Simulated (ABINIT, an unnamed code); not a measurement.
# MgS (Niningerite): G0W0 with ABINIT, start to end, part 2 of 3

Wanted: ground state, empty states, screening and self-energy for MgS (Niningerite).

ABINIT 10.8.3.22 (patched build); LDA and many-body steps on it, plane waves. Known limits of the many-body steps: not at the basis limit; coarse k mesh.

So far. Step 2 (Ground state): The gap is indirect, with the least direct gap 0.92 eV higher.

**3. Bands along the symmetry lines**

Level of this step: DFT, LDA, plane waves, norm-conserving pseudopotentials (ABINIT).

The cheap functional maps the bands first; the places of the edges decide which points the dearer methods must see.

The input, run.abi:

```
acell 3*1.0 Angstrom
rprim 
  0.000000000000 2.601650000000 2.601650000000
  2.601650000000 0.000000000000 2.601650000000
  2.601650000000 2.601650000000 0.000000000000
ntypat 2
znucl 12 16
natom 2
typat 1 2
xred 
  0.000000000000 0.000000000000 0.000000000000
  0.500000000000 0.500000000000 0.500000000000
pp_dirpath "pseudos"
pseudos "Mg.upf, S.upf"
ecut 38
iscf -2
irdden 1
kptopt 0
nkpt 50
kpt 
  0.00000000 0.00000000 0.00000000
  0.06250000 0.00000000 0.06250000
  0.12500000 0.00000000 0.12500000
  0.18750000 0.00000000 0.18750000
  0.25000000 0.00000000 0.25000000
  0.31250000 0.00000000 0.31250000
  0.37500000 0.00000000 0.37500000
  0.43750000 0.00000000 0.43750000
  0.50000000 0.00000000 0.50000000
  0.51562500 0.03125000 0.51562500
  0.53125000 0.06250000 0.53125000
  0.54687500 0.09375000 0.54687500
  0.56250000 0.12500000 0.56250000
  0.57812500 0.15625000 0.57812500
  0.59375000 0.18750000 0.59375000
  0.60937500 0.21875000 0.60937500
  0.62500000 0.25000000 0.62500000
  0.37500000 0.37500000 0.75000000
  0.32812500 0.32812500 0.65625000
  0.28125000 0.28125000 0.56250000
  0.23437500 0.23437500 0.46875000
  0.18750000 0.18750000 0.37500000
  0.14062500 0.14062500 0.28125000
  0.09375000 0.09375000 0.18750000
  0.04687500 0.04687500 0.09375000
  0.00000000 0.00000000 0.00000000
  0.06250000 0.06250000 0.06250000
  0.12500000 0.12500000 0.12500000
  0.18750000 0.18750000 0.18750000
  0.25000000 0.25000000 0.25000000
  0.31250000 0.31250000 0.31250000
  0.37500000 0.37500000 0.37500000
  0.43750000 0.43750000 0.43750000
  0.50000000 0.50000000 0.50000000
  0.50000000 0.46875000 0.53125000
  0.50000000 0.43750000 0.56250000
  0.50000000 0.40625000 0.59375000
  0.50000000 0.37500000 0.62500000
  0.50000000 0.34375000 0.65625000
  0.50000000 0.31250000 0.68750000
  0.50000000 0.28125000 0.71875000
  0.50000000 0.25000000 0.75000000
  0.50000000 0.21875000 0.71875000
  0.50000000 0.18750000 0.68750000
  0.50000000 0.15625000 0.65625000
  0.50000000 0.12500000 0.62500000
  0.50000000 0.09375000 0.59375000
  0.50000000 0.06250000 0.56250000
  0.50000000 0.03125000 0.53125000
  0.50000000 0.00000000 0.50000000
istwfk *1
nband 15
nbdbuf 2
tolwfr 1e-08
nstep 40
prtwf 0
prtvol 0
indata_prefix "in"
outdata_prefix "out"
tmpdata_prefix "tmp"
```

Started as:

```bash
$ abinit run.abi > log
```

Numbers of over 12 decimals in the logs are rounded to 6 here.

The log of the run:

```text
.Version 10.8.3.22 of ABINIT. v10.8.2 released Aug 2026.

 Symmetries : space group Fm -3 m (#225); Bravais cF (face-center cubic)
[... echo of the input left out ...]
== DATASET  1 ==================================================================
-   mpi_nproc: 1, omp_nthreads: -1 (-1 if OMP is not activated)

--- !DatasetInfo
iteration_state: {dtset: 1, }
dimensions: {natom: 2, nkpt: 50, mband: 15, nsppol: 1, nspinor: 1, nspden: 1, mpw: 2698, }
cutoff_energies: {ecut:  38.0, pawecutdg:  -1.0, }
electrons: {nelect:   1.60000000E+01, charge:   0.00000000E+00, occopt:   1.00000000E+00, tsmear:   1.00000000E-02, }

 Real(R)+Recip(G) space primitive vectors, cartesian coordinates (Bohr,Bohr^-1):
 R(1)=  0.0000000  4.9164060  4.9164060  G(1)= -0.1017003  0.1017003  0.1017003
 R(2)=  4.9164060  0.0000000  4.9164060  G(2)=  0.1017003 -0.1017003  0.1017003
 R(3)=  4.9164060  4.9164060  0.0000000  G(3)=  0.1017003  0.1017003 -0.1017003
 Unit cell volume ucvol=  2.3766937E+02 bohr^3
 Angles (23,13,12)=  6.00000000E+01  6.00000000E+01  6.00000000E+01 degrees

 getcut: wavevector=  0.0000  0.0000  0.0000  ngfft=  40  40  40
         ecut(hartree)=     38.000   => boxcut(ratio)=   2.07320

--- Pseudopotential description ------------------------------------------------
- Mg Generated using ONCVPSP code by D. R. Hamann
- 12.00000  10.00000  180309                  znucl, zion, pspdat
12 -1012 1 -1 1510                            pspcod,pspxc,lmax,lloc,mmax
     nproj     2     2     0
  pspatm : epsatm=    9.23542517
         --- l  ekb(1:nproj) -->
             0    2.239033   -0.828749
             1   -6.545315   -2.523783
 pspatm: atomic psp has been read  and splines computed

- S Generated using ONCVPSP code by D. R. Hamann
- 16.00000   6.00000  180309                  znucl, zion, pspdat
12 -1012 2 -1 1132                            pspcod,pspxc,lmax,lloc,mmax
     nproj     2     2     2
  pspatm : epsatm=    8.64647033
         --- l  ekb(1:nproj) -->
             0    6.829465    0.577472
[...]
pspatm: atomic psp has been read  and splines computed

--------------------------------------------------------------------------------

================================================================================
 prteigrs : about to open file out_EIG
 Non-SCF case, kpt    1 (  0.00000  0.00000  0.00000), residuals and eigenvalues=
  7.21E-09  1.88E-09  2.51E-09  7.84E-09  5.38E-09  1.86E-09  3.23E-09  5.15E-09
  3.93E-09  1.90E-09  3.75E-09  7.07E-09  7.28E-09  5.56E-09  3.88E-04
 -2.5704E+00 -1.3727E+00 -1.3727E+00 -1.3727E+00 -3.1333E-01  1.5155E-01
  1.5155E-01  1.5155E-01  2.7930E-01  4.3940E-01  4.3940E-01  4.3940E-01
[...]
Non-SCF case, kpt    2 (  0.06250  0.00000  0.06250), residuals and eigenvalues=
  5.89E-09  2.17E-09  2.45E-09  8.63E-09  7.08E-09  7.61E-09  1.20E-09  5.42E-09
[...]
4.46E-09  2.57E-09  1.43E-09  2.25E-09  6.78E-09  6.00E-09  4.86E-09  8.67E-09
  8.64E-09  8.96E-09  3.88E-09  5.94E-09  3.02E-09  8.15E-08  3.96E-04
[...]
Non-SCF case, kpt   49 (  0.50000  0.03125  0.53125), residuals and eigenvalues=
[...]
Non-SCF case, kpt   50 (  0.50000  0.00000  0.50000), residuals and eigenvalues=
[...]
-2.5704E+00 -1.3729E+00 -1.3728E+00 -1.3728E+00 -2.5066E-01 -4.2354E-03
  8.9008E-02  8.9008E-02  2.4559E-01  3.0838E-01  5.8472E-01  6.1631E-01
[...]
--- !ResultsGS
iteration_state: {dtset: 1, }
comment   : Summary of ground state results
lattice_vectors:
- [  0.0000000,   4.9164060,   4.9164060, ]
- [  4.9164060,   0.0000000,   4.9164060, ]
- [  4.9164060,   4.9164060,   0.0000000, ]
lattice_lengths: [   6.95285,    6.95285,    6.95285, ]
lattice_angles: [ 60.000,  60.000,  60.000, ] # degrees, (23, 13, 12)
lattice_volume:   2.3766937E+02
convergence: {deltae:  0.000E+00, res2:  0.000E+00, residm:  9.977E-09, diffor:  0.000E+00, }
etotal    :  -7.04486377E+01
entropy   :   0.00000000E+00
fermie    :   1.51554438E-01
cartesian_stress_tensor: null
pressure_GPa: null
xred      :
- [  0.0000E+00,   0.0000E+00,   0.0000E+00, Mg]
- [  5.0000E-01,   5.0000E-01,   5.0000E-01,  S]
cartesian_forces: null
force_length_stats: {min: null, max: null, mean: null, }

 Integrated electronic density in atomic spheres:
 ------------------------------------------------
 Atom  Sphere_radius  Integrated_density
[...]
================================================================================

 ----iterations are completed or convergence reached----

 Mean square residual over all n,k,spin=   44.927E-10; max=  99.770E-10
 reduced coordinates (array xred) for    2 atoms
       0.000000000000      0.000000000000      0.000000000000
       0.500000000000      0.500000000000      0.500000000000

 cartesian coordinates (angstrom) at end:
    1      0.000000     0.000000     0.000000
    2      2.601650     2.601650     2.601650
 length scales=  1.889726125908  1.889726125908  1.889726125908 bohr
              =  1.000000000000  1.000000000000  1.000000000000 angstroms
 prteigrs : about to open file out_EIG
 Eigenvalues (hartree) for nkpt=  50  k points:
 kpt#   1, nband= 15, wtk=  1.00000, kpt=  0.0000  0.0000  0.0000 (reduced coord)
[...]
kpt#   2, nband= 15, wtk=  1.00000, kpt=  0.0625  0.0000  0.0625 (reduced coord)
[...]
kpt#   3, nband= 15, wtk=  1.00000, kpt=  0.1250  0.0000  0.1250 (reduced coord)
[...]
kpt#  49, nband= 15, wtk=  1.00000, kpt=  0.5000  0.0313  0.5313 (reduced coord)
  -2.57040   -1.37292   -1.37279   -1.37279   -0.25059   -0.00365    0.08742    0.08776
   0.24837    0.31120    0.58124    0.59714    0.63378    0.65013    0.72221
 kpt#  50, nband= 15, wtk=  1.00000, kpt=  0.5000  0.0000  0.5000 (reduced coord)
  -2.57040   -1.37292   -1.37280   -1.37280   -0.25066   -0.00424    0.08901    0.08901
   0.24559    0.30838    0.58472    0.61631    0.63321    0.63321    0.72230

== END DATASET(S) ==============================================================
================================================================================

 -outvars: echo values of variables after computation  --------
            nband          15
             nkpt          50
          spgroup         225
 [... the other variables as echoed above ...]

 Calculation completed.
```

This step gave:

```yaml
gap: 2.559 eV
k_of_the_valence_top: 0, 0, 0
k_of_the_conduction_bottom: 0.5, 0, 0.5
least_direct_gap: 3.476 eV
```

The gap is 2.559 eV, as in the run before at this level.

The electronic bands at the labelled points (eV, zero at the top of the highest filled band; v1 is the highest filled band, c1 the lowest empty one):

```
    point      v4     v3     v2     v1    c1    c2     c3     c4
        Γ  -12.65   0.00   0.00   0.00  3.48  7.83   7.83   7.83
  halfway  -11.90  -2.59  -0.98  -0.98  4.80  5.50   8.02  10.02
        X  -10.94  -4.24  -1.70  -1.70  2.56  4.27  11.79  12.65
  halfway  -10.93  -4.11  -2.28  -1.62  3.01  4.91  11.02  11.15
        U  -10.94  -3.74  -3.24  -1.37  3.71  6.57   9.51   9.92
jump to K  -10.94  -3.74  -3.24  -1.37  3.71  6.57   9.51   9.92
  halfway  -11.83  -3.09  -1.51  -0.30  6.00  7.10   7.18   7.72
        Γ  -12.65   0.00   0.00   0.00  3.48  7.83   7.83   7.83
  halfway  -12.08  -2.86  -0.32  -0.32  4.77  7.66   7.66   8.13
        L  -11.31  -4.90  -0.59  -0.59  4.37  6.73   6.73   9.85
  halfway  -11.12  -4.37  -2.16  -1.16  5.39  5.94   8.24   9.26
        W  -10.90  -3.27  -3.27  -2.41  5.08  7.83   7.83   7.85
  halfway  -10.92  -3.99  -2.28  -2.10  3.60  5.37   9.89  10.47
        X  -10.94  -4.24  -1.70  -1.70  2.56  4.27  11.79  12.65
```

The electronic bands as a text plot (rows in eV, shown from -8.0 to 8.5 only):

```
    8.1 |++++ ++            ++   ++++++++++++         + ++++
    7.5 | +  +             +++++++++++  +++++++      +   + +
    6.8 |  ++             +     +++            ++++++   +   +
    6.1 |    +           +      +                   + ++
    5.4 |    +++        +     ++ ++                  ++++++  +
    4.7 |  ++ +++++   ++    ++     ++      ++++++ +++      ++ ++
    4.0 | +     ++ +++    ++         +  +++      +              +
    3.3 |+        +    +++            ++                     ++
    2.7 |          ++++                                        ++
    2.0 |
    1.3 |
    0.6 |
   -0.1 |****                   ***************
   -0.8 |  *****           ***** **      **    *******
   -1.5 |       ***********     *  **               ****        *
   -2.2 |    *        **      ** **        *          * ********
   -2.8 |     **        **  **  *           *          **  **
   -3.5 |       ***      *******             **         *****
   -4.2 |          ******                      *      **     ****
   -4.9 |                                       ******
   -5.6 |
   -6.3 |
   -7.0 |
   -7.7 |
         Γ           X  U|K            Γ         L        W     X
```

**4. Empty states on the mesh, 4×4×4 mesh, 123 bands**

The sums over transitions need many empty states on a uniform mesh; this step solves for them.

The input, run.abi:

```
acell 3*1.0 Angstrom
rprim 
  0.000000000000 2.601650000000 2.601650000000
  2.601650000000 0.000000000000 2.601650000000
  2.601650000000 2.601650000000 0.000000000000
ntypat 2
znucl 12 16
natom 2
typat 1 2
xred 
  0.000000000000 0.000000000000 0.000000000000
  0.500000000000 0.500000000000 0.500000000000
pp_dirpath "pseudos"
pseudos "Mg.upf, S.upf"
ecut 38
ngkpt 4 4 4
nshiftk 1
shiftk 0 0 0
kptopt 1
chksymbreak 0
iscf -2
irdden 1
istwfk *1
nband 123
nbdbuf 10
tolwfr 1e-09
nstep 60
prtvol 0
indata_prefix "in"
outdata_prefix "out"
tmpdata_prefix "tmp"
```

Started as:

```bash
$ abinit run.abi > log
```

The log of the run:

```text
.Version 10.8.3.22 of ABINIT. v10.8.2 released Aug 2026.

 Symmetries : space group Fm -3 m (#225); Bravais cF (face-center cubic)
[... echo of the input left out ...]
== DATASET  1 ==================================================================
-   mpi_nproc: 1, omp_nthreads: -1 (-1 if OMP is not activated)

--- !DatasetInfo
iteration_state: {dtset: 1, }
dimensions: {natom: 2, nkpt: 8, mband: 123, nsppol: 1, nspinor: 1, nspden: 1, mpw: 2698, }
cutoff_energies: {ecut:  38.0, pawecutdg:  -1.0, }
electrons: {nelect:   1.60000000E+01, charge:   0.00000000E+00, occopt:   1.00000000E+00, tsmear:   1.00000000E-02, }

 Real(R)+Recip(G) space primitive vectors, cartesian coordinates (Bohr,Bohr^-1):
 R(1)=  0.0000000  4.9164060  4.9164060  G(1)= -0.1017003  0.1017003  0.1017003
 R(2)=  4.9164060  0.0000000  4.9164060  G(2)=  0.1017003 -0.1017003  0.1017003
 R(3)=  4.9164060  4.9164060  0.0000000  G(3)=  0.1017003  0.1017003 -0.1017003
 Unit cell volume ucvol=  2.3766937E+02 bohr^3
 Angles (23,13,12)=  6.00000000E+01  6.00000000E+01  6.00000000E+01 degrees

 getcut: wavevector=  0.0000  0.0000  0.0000  ngfft=  40  40  40
         ecut(hartree)=     38.000   => boxcut(ratio)=   2.07320

--- Pseudopotential description ------------------------------------------------
- Mg Generated using ONCVPSP code by D. R. Hamann
- 12.00000  10.00000  180309                  znucl, zion, pspdat
12 -1012 1 -1 1510                            pspcod,pspxc,lmax,lloc,mmax
     nproj     2     2     0
  pspatm : epsatm=    9.23542517
         --- l  ekb(1:nproj) -->
             0    2.239033   -0.828749
             1   -6.545315   -2.523783
 pspatm: atomic psp has been read  and splines computed

- S Generated using ONCVPSP code by D. R. Hamann
- 16.00000   6.00000  180309                  znucl, zion, pspdat
12 -1012 2 -1 1132                            pspcod,pspxc,lmax,lloc,mmax
     nproj     2     2     2
  pspatm : epsatm=    8.64647033
         --- l  ekb(1:nproj) -->
             0    6.829465    0.577472
[...]
pspatm: atomic psp has been read  and splines computed

--------------------------------------------------------------------------------

================================================================================
 prteigrs : about to open file out_EIG
 Non-SCF case, kpt    1 (  0.00000  0.00000  0.00000), residuals and eigenvalues=
  1.08E-10  3.08E-10  3.45E-10  2.50E-10  4.47E-11  7.66E-11  7.24E-11  5.30E-10
  6.39E-11  7.42E-11  2.09E-10  6.19E-10  4.25E-11  9.03E-11  1.10E-10  6.57E-11
  8.88E-11  2.30E-10  2.39E-10  6.25E-11  1.20E-10  2.51E-10  7.05E-11  8.86E-11
[...]
-2.5704E+00 -1.3727E+00 -1.3727E+00 -1.3727E+00 -3.1333E-01  1.5155E-01
  1.5155E-01  1.5155E-01  2.7930E-01  4.3940E-01  4.3940E-01  4.3940E-01
  5.2736E-01  5.2736E-01  6.0606E-01  6.2675E-01  6.2675E-01  6.2675E-01
[...]
3.9134E+00  3.9134E+00  3.9134E+00  3.9427E+00  4.0443E+00  4.0443E+00
  4.0443E+00  4.1065E+00  4.2303E+00  4.2303E+00  4.3072E+00  4.3072E+00
[...]
prteigrs : prtvol=0 or 1, do not print more k-points.

--- !ResultsGS
iteration_state: {dtset: 1, }
comment   : Summary of ground state results
lattice_vectors:
- [  0.0000000,   4.9164060,   4.9164060, ]
- [  4.9164060,   0.0000000,   4.9164060, ]
- [  4.9164060,   4.9164060,   0.0000000, ]
lattice_lengths: [   6.95285,    6.95285,    6.95285, ]
lattice_angles: [ 60.000,  60.000,  60.000, ] # degrees, (23, 13, 12)
lattice_volume:   2.3766937E+02
convergence: {deltae:  0.000E+00, res2:  0.000E+00, residm:  9.953E-10, diffor:  0.000E+00, }
etotal    :  -7.04486377E+01
entropy   :   0.00000000E+00
fermie    :   1.51554438E-01
cartesian_stress_tensor: null
pressure_GPa: null
xred      :
- [  0.0000E+00,   0.0000E+00,   0.0000E+00, Mg]
- [  5.0000E-01,   5.0000E-01,   5.0000E-01,  S]
cartesian_forces: null
force_length_stats: {min: null, max: null, mean: null, }

 Integrated electronic density in atomic spheres:
 ------------------------------------------------
 Atom  Sphere_radius  Integrated_density
[...]
================================================================================

 ----iterations are completed or convergence reached----

 Mean square residual over all n,k,spin=   27.803E-11; max=  99.527E-11
 reduced coordinates (array xred) for    2 atoms
[...]
0.500000000000      0.500000000000      0.500000000000

 cartesian coordinates (angstrom) at end:
    1      0.000000     0.000000     0.000000
    2      2.601650     2.601650     2.601650
 length scales=  1.889726125908  1.889726125908  1.889726125908 bohr
              =  1.000000000000  1.000000000000  1.000000000000 angstroms
 prteigrs : about to open file out_EIG
 Eigenvalues (hartree) for nkpt=   8  k points:
 kpt#   1, nband=123, wtk=  0.01563, kpt=  0.0000  0.0000  0.0000 (reduced coord)
[...]
3.81186    3.81186    3.87193    3.87193    3.91340    3.91340    3.91340    3.94268
   4.04430    4.04430    4.04430    4.10648    4.23026    4.23026    4.30720    4.30720
   4.30720    4.37318    4.45227
 prteigrs : prtvol=0 or 1, do not print more k-points.

== END DATASET(S) ==============================================================
================================================================================

 -outvars: echo values of variables after computation  --------
            nband         123
             nkpt           8
          spgroup         225
 [... the other variables as echoed above ...]

 Calculation completed.
```

Numbers from this step:

```
gap                                                           : 2.559 eV
k of the valence top                                          : 0, 0, 0
k of the conduction bottom                                    : 0.5, 0.5, 0
least direct gap                                              : 3.476 eV
k points computed                                             : 8
lowest point of the top converged band, above the valence top : 105.9271 eV
```

On this mesh the gap is 2.559 eV.

**5. Screening, 4×4×4 mesh, 113 bands, screening to 217.7 eV**

The RPA dielectric matrix is built and inverted for each q.

This step: RPA screening on LDA, plane waves, norm-conserving pseudopotentials.

run.abi, as its differences from that of step 4:

```diff
@@ -20,10 +20,11 @@
 chksymbreak 0
-iscf -2
-irdden 1
 istwfk *1
-nband 123
-nbdbuf 10
-tolwfr 1e-09
-nstep 60
-prtvol 0
+occopt 1
+irdwfk 1
+optdriver 3
+nband 113
+ecuteps 8
+inclvkb 2
+awtr 1
+symchi 1
 indata_prefix "in"
```

Started as:

```bash
$ abinit run.abi > log
```

The log of the run:

```text
.Version 10.8.3.22 of ABINIT. v10.8.2 released Aug 2026.

 Symmetries : space group Fm -3 m (#225); Bravais cF (face-center cubic)
[... echo of the input left out ...]
== DATASET  1 ==================================================================
-   mpi_nproc: 1, omp_nthreads: -1 (-1 if OMP is not activated)

--- !DatasetInfo
iteration_state: {dtset: 1, }
dimensions: {natom: 2, nkpt: 8, mband: 113, nsppol: 1, nspinor: 1, nspden: 1, mpw: 2698, }
cutoff_energies: {ecut:  38.0, pawecutdg:  -1.0, }
electrons: {nelect:   1.60000000E+01, charge:   0.00000000E+00, occopt:   1.00000000E+00, tsmear:   1.00000000E-02, }

 SCREENING: Calculation of the susceptibility and dielectric matrices

 Based on a program developped by R.W. Godby, V. Olevano, G. Onida, and L. Reining.
 Incorporated in ABINIT by V. Olevano, G.-M. Rignanese, and M. Torrent.
.Using double precision arithmetic ; gwpc =  8

[... cell and pseudopotentials left out ...]
--------------------------------------------------------------------------------

 ==== K-mesh for the wavefunctions ====
 Number of points in the irreducible wedge :     8
[... list of points left out ...]
 Together with 48 symmetry operations and time-reversal symmetry
 yields    64 points in the full Brillouin Zone.

 ==== Q-mesh for the screening function ====
 Number of points in the irreducible wedge :     8
[... list of points left out ...]
 Together with 48 symmetry operations and time-reversal symmetry
 yields    64 points in the full Brillouin Zone.

 setmesh: FFT mesh size selected  =    27x   27x   27
          total number of points  =        19683

 vcoul_init : cutoff-mode = AUXILIARY_FUNCTION
 q-points for optical limit:   1
     1)      0.000010    0.000020    0.000030

- screening: taking advantage of time-reversal symmetry
- Maximum band index for partially occupied states nbvw = 8
- Remaining bands to be divided among processors   nbcw = 105
- Number of bands treated by each node ~105

 Number of electrons calculated from density =   16.0000; Expected =   16.0000
 average of density, n =  0.067320
 r_s =    1.5249
 omega_plasma =   25.0282 [eV]

 calculating chi0 at frequencies [eV] :
  1    0.000000E+00    0.000000E+00
  2    0.000000E+00    2.502816E+01

--------------------------------------------------------------------------------
  q-point number  1        q = ( 0.000000, 0.000000, 0.000000) [r.l.u.]
--------------------------------------------------------------------------------
[... chi0 elements left out ...]
 For q-point:  0.000010 0.000020 0.000030
  dielectric constant =   6.5425
  dielectric constant without local fields =   7.5245

  Average fulfillment of the sum rule on Im[epsilon] for q-point    1 :     69.13  [%]
[... wings left out ...]
  q-point number  2        q = ( 0.250000, 0.000000, 0.000000) [r.l.u.]
--------------------------------------------------------------------------------
[... chi0 elements left out ...]
  Average fulfillment of the sum rule on Im[epsilon] for q-point    2 :     76.34  [%]

 [... 6 further q-points ...]
```

This step gave:

* ε∞ with local fields, on this mesh, along the program's q direction: 6.543
* the same without local fields: 7.524
* plasma frequency: 25.03 eV
* plane waves in the screening matrix: 259

Local fields lower ε∞ by 13 %. On a Γ-centred mesh this coarse the value itself is usually too large, while a short band sum pulls it down.

(Part 2 of 3 ends here.)

[Paths, hosts, dates, memory and timing lines, banners, echoed tables and standing remarks are left out of the program output.]

[Logs are printed without paths, hosts, clocks, repeated set-up lines and the standing remarks that a program may print on its own settings, such as how far it seeks lower states.]

[Runs of the session that timed out or met a known fault of the program may be left out.]

[Hosts, paths, dates, database ids (printed as entryN), source tags and the programs' standing remarks are cut or masked in the printed files.]

[G0W0 gaps are taken among the corrected bands and points alone; a level outside them can change the order at an edge.]

[Where the unnamed code stands beside ABINIT at settings called matched, ABINIT's density can come from a denser mesh and the files from another edition; pairs whose starting gaps differed by over 0.03 eV were left out, so agreement reads better than it is.]
